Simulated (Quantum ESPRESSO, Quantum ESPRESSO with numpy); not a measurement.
Entries from a set of simulations; values are calculated unless marked as measured.

```json
{"subject": "LiCl: band edges, effective masses and transport", "lattice_ang": [[0.0, 2.5648, 2.5648], [2.5648, 0.0, 2.5648], [2.5648, 2.5648, 0.0]], "atoms": [["Li", 0.0, 0.0, 0.0], ["Cl", 0.5, 0.5, 0.5]], "method": "DFT LDA, scalar-relativistic, plane waves, PseudoDojo norm-conserving pseudopotentials", "program": "Quantum ESPRESSO 7.5 and Quantum ESPRESSO with numpy post-processing", "settings_of_one_run": "cutoff 74 Ry, 8×8×8 k-mesh, fixed occupations, 13 bands", "cost": "6 runs, 71 s in all on 4 MPI ranks of Intel Xeon Platinum 8259CL at 2.50GHz (Skylake/Cascade Lake), shared host (the runs of this entry)", "notes": "The database entry behind the starting cell differs from later determinations by our own check (0.1 to 0.3 % short, probably kX units). Semilocal functionals usually give gaps that are too small, and light masses that are too light along with them.", "results": {"gap": "5.984 eV, indirect", "valence_band_maximum": "Γ–K at 0.20", "conduction_band_minimum": "Γ", "electron_masses_m": "0.457, 0.457, 0.457", "hole_masses_m": "0.579, 2, 14.7", "hole_valleys": "12", "seebeck_coefficient_at_300_k_n_type_1e19_cm_minus3_x_y_z": "-205, -205, -205 µV/K", "seebeck_coefficient_at_300_k_p_type_1e19_cm_minus3_x_y_z": "567, 567, 567 µV/K"}}
```

[Launcher and loader lines and one remark on files are left out of these logs.]

[Logs are printed without paths, hosts, clocks, repeated set-up lines and the standing remarks that a program may print on its own settings, such as how far it seeks lower states.]

[Hosts, paths, dates, database ids (printed as entryN), source tags and the programs' standing remarks are cut or masked in the printed files.]
